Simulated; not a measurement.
# Charge state +2 of Sc_Li in LiF (Fm-3m), part 2 of 2

One charge state (+2) of a substitutional impurity in LiF (Fm-3m), run in a cell of 54 host atoms with 1 Li taken out and 1 Sc put in.

Plane-wave PAW DFT, PBEsol; relaxation and single points of a defect supercell at fixed charge in a uniform background.

So far: The structure; Geometry, PBEsol.

### 3. Single point on the relaxed structure

Level of this step: plane-wave PAW DFT, PBEsol; single point of a charged defect supercell on the structure relaxed with PBEsol; PAW set soft_1.

Defect states can disperse in a cell of this size, so the energy is taken again at a 2×2×2 shifted mesh, on the relaxed structure. This run also reports how far each state near the gap is spread.

The sampling is now a 2×2×2 shifted mesh.

Input file qp2.point/input.yaml:

```yaml
crystal:
  checkpoint: "../qp2.relax.run"
  host: checkpoint
total_charge: 2
basis:
  ecutwfc: 420
  xc_grid: 2
hamiltonian:
  xc: pbesol
  pseudopotentials: { kind: paw, paw: { folder: soft_1 }, xc_functional: pbe }
kpoints:
  mp_grid: { grid: [2, 2, 2], shift: [0.5, 0.5, 0.5] }
scf:
  occupations: { method: fermi_dirac, width: 0.01 }
  max_iter: 100
output:
  forces: true
  eigenvalues: true
  charged_corrections:
    epsilon: 2.09
    static_epsilon: 9.46
    defect_position: [0.666667, 0.666667, 0.333333]
  eigenstates: { localisation: true }
  populations: true
checkpoint:
  read: "../qp2.relax.run"
  write: "../qp2.point.run"
  compress: false
  write_wavefunctions: false
  write_every: 100000
```

The run is started by

```
$ dft run input.yaml --threads 4 --pin off --max-ram 7536MiB --backend cpu --events-out ev --progress --plain --runs-dir out
```

Numbers of over 12 decimals in the logs are rounded to 6 here.

The log of the run:

```text
[...]
Warning: at least one further symmetry operation maps every atom of the structure, as the run holds it, onto an atom to within 3.51e-5 (fractional), and is not used: no operation is sought that the atoms, as the run holds them, miss by more than 2.00e-5, [...]
crystal.checkpoint: the structure is that of <dir>, a `relax` run, at its step 8: its result, under pbesol at a charge of 2 e; 54 atoms read, 0 with a starting moment; crystal.structure_sha256 for this input is
[...]
Crystal: 54 atoms, lattice volume = 434.138 Å³
Basis set: ecut = 420 eV, 8441 PW (Γ), exchange–correlation on 120×120×120 points (8 copies of the dense FFT grid, shifted against one another)
Bands: 192, of which v1, the nominal top of the filled ones, is band 138 counted from 1 (137 counted from 0)
Symmetry: 1 space group operations
[...]
k-points: 4 of 8 (time reversal used)
[...]
SCF iter   6: F=-29098.433905 eV  HF=-29098.433905 eV  |F-HF|=2.38e-9  |Δ(HF+E_count)|=   8.40e-9  Δρ=7.12e-7  dr2=4.18e-9  ethr=1.46e-11  ⟨swp⟩=7.8  Hψ=2915  notcnv=0
SCF 1 converged in 6 iterations: F = -29098.433905 eV  dr2 = 4.18e-9
[...]
SCF converged after 6 iterations
Free energy (F): -29098.433905 eV
[...]
Internal energy: -29098.433905 eV  (E = F + TS)
E sigma→0 (E₀):  -29098.433905 eV
Fermi energy:    4.670049 eV
[...]
--- Forces (eV/Å), atoms counted from 1 ---
  atom   1  Li     0.00032700     0.00021710    -0.00329062
  atom   2  F     -0.00050321    -0.00049111     0.00037168
  [... 18 atoms left out ...]
  atom  21  Li    -0.00212161     0.00194696    -0.00031311
  [... 6 atoms left out ...]
  atom  28  F     -0.00765914    -0.00750891    -0.01819643
  [... 3 atoms left out ...]
  atom  32  F     -0.00755981    -0.01777946    -0.00747689
  [... 1 atom left out ...]
  atom  34  F      0.01841716     0.00748237     0.00764312
  [... 2 atoms left out ...]
  atom  37  Li    -0.00016181     0.00228916    -0.00181045
  [... 1 atom left out ...]
  atom  39  Li    -0.00447463    -0.00092051    -0.00379422
  [... 4 atoms left out ...]
  atom  44  F     -0.01820680    -0.00746412    -0.00749841
  [... 1 atom left out ...]
  atom  46  F      0.00738639     0.01876561     0.00764165
  [... 3 atoms left out ...]
  atom  50  F      0.00752977     0.00758895     0.01829648
  atom  51  Sc    -0.00017899    -0.00086944    -0.00034301
  [... 3 atoms left out ...]
  max |Σ_I F_I| component: 6.35e-7 eV/Å
--- Charged-cell corrections in eV (Makov–Payne, q = +2.000 e, ε = 2.090 of the electrons, 9.460 with the ions) ---
[...]
E_corr1          = +5.256127  (monopole, q²α_M/2εL)
  F Makov-Payne    = n/a  (the rows are of the electrons' constant alone; dft place-levels tells what screens the charge)
[...]
--- Band table (eV) ---
[...]
[... further k-points left out ...]
--- Löwdin populations: 54 sites ---
  site symbol       q [e]
     0     Li      2.2127
     1      F      7.7159
  [... 18 atoms left out ...]
    20     Li      2.2137
  [... 6 atoms left out ...]
    27      F      7.5383
  [... 3 atoms left out ...]
    31      F      7.5383
  [... 1 atom left out ...]
    33      F      7.5383
  [... 2 atoms left out ...]
    36     Li      2.2137
  [... 1 atom left out ...]
    38     Li      2.2136
  [... 4 atoms left out ...]
    43      F      7.5382
  [... 1 atom left out ...]
    45      F      7.5382
  [... 3 atoms left out ...]
    49      F      7.5382
    50     Sc      9.7274
  [... 3 atoms left out ...]
  spilling = 0.005411 (of n_electrons = 276.000000)
```

Run time: 39 s. Hardware: 4 threads of Arm Neoverse N1, shared host; peak memory 1.8 GiB; 2.3 min of CPU time.

Under PBEsol at a 2×2×2 shifted mesh the largest force component on this structure is 0.02 eV/Å.

States next to the filling edge at the first k-point, on the run's own zero (eigenstates.tsv). The participation number counts the atoms that a state is spread over, of 54; bands count from 0.

```
spin  band  energy (eV)  occupation  participation  largest share on  share
both   132        1.385        2.00           15.2               F30   0.11
both   133        1.424        2.00           18.5               F16   0.07
both   134        1.480        2.00           16.0                F2   0.11
both   135        1.480        2.00           16.0               F18   0.09
both   136        1.543        2.00           19.8                F6   0.07
both   137        1.543        2.00           19.8                F6   0.07
both   138        7.806        0.00            1.7              Sc51   0.77
both   139        7.810        0.00            1.7              Sc51   0.77
both   140        7.810        0.00            1.7              Sc51   0.77
both   141       10.203        0.00            1.8              Sc51   0.73
both   142       10.203        0.00            1.8              Sc51   0.73
```

Under PBEsol at the first k-point of a 2×2×2 shifted mesh, the highest filled state is spread over 20 of 54 atoms, and the lowest empty one, 6.26 eV above it, is spread over 2 of 54 atoms.

Löwdin populations of the atoms near the centre, and their excess over far atoms of the same element, which can also hold differences between inequivalent host sites (the log counts sites from 0):

| atom | distance from the centre (Å) | electrons | excess |
| --- | --- | --- | --- |
| Sc51 | 0.01 | 9.727 | - |
| F32 | 1.99 | 7.538 | -0.178 |
| F34 | 1.99 | 7.538 | -0.178 |
| F50 | 1.99 | 7.538 | -0.178 |
| F28 | 2.00 | 7.538 | -0.178 |
| F44 | 2.00 | 7.538 | -0.178 |
| F46 | 2.00 | 7.538 | -0.178 |
| Li21 | 2.98 | 2.214 | 0.000 |

From the caveats of place-levels on the PBEsol run of this state at a 2×2×2 shifted mesh, each cut to its opening words:

- charge +2: it parts from the run at its places by a charge that spreads by about 1.5 Å along one vector (1.2 Å or more is wide), by its potential at epsilon 2.09, taken [...]
- charge +2: its alignment with the host at atomic sites is doubtful: the cell is too small to show whether the defect's potential has decayed: take a larger one

### 4. Outcome

| Quantity | Value |
| --- | --- |
| charge | +2 |
| total moment | none, the run has no spin polarisation |
| energy gained in the first finished relaxation of this state as set up | 1.85 eV, from the randomly displaced start |
| largest displacement from the ideal sites | 0.15 Å |
| neighbours of Sc51 | F 1.99, F 1.99, F 1.99, F 1.99, F 1.99, F 1.99 Å |
| move of Sc51 off its site | 0.00 Å |
| highest filled state at the first k-point | spread over 20 of 54 atoms |
| lowest empty state at the first k-point | 6.26 eV above it, spread over 2 of 54 atoms |

**Reading.** At charge +2 the cell relaxes by 1.85 eV from its start (a figure that depends in part on that start) in its first finished relaxation; after the last one (PBEsol) atoms stand up to 0.15 Å from the ideal sites; at the first k-point the highest filled state is spread over 20 of 54 atoms and the lowest empty one lies 6.26 eV above it. place-levels (PBEsol) holds charge +2 at 0 μB, and puts (+2/+1) at 6.02 eV above the valence top, with a gap of 9.06 eV. The energy fell by 1.852 eV from the randomly displaced start; against the sites as typed, Li15 ends farthest off, by 0.15 Å, once the mean shift is taken out. Against a neutral run at the same places, place-levels reads the difference in charge as wide (1.49 Å where it is widest against the cell, wide from 1.20 Å); the carrier so read can be that of either run. Keep in mind: the images are only 8.5 Å apart; PBEsol makes the gap too small and tends to spread out bound carriers.

[Logs are printed without paths, hosts, clocks, repeated set-up lines and the standing remarks that a program may print on its own settings, such as how far it seeks lower states.]

[Hosts, paths, dates, database ids (printed as entryN), source tags and the programs' standing remarks are cut or masked in the printed files.]

[A defect's name tells the site on which it was built; relaxed atoms can leave that site.]

[For some hosts the program warned that the k-mesh of the response run may be too coarse for force constants and the static dielectric constant; such warnings are not shown here.]
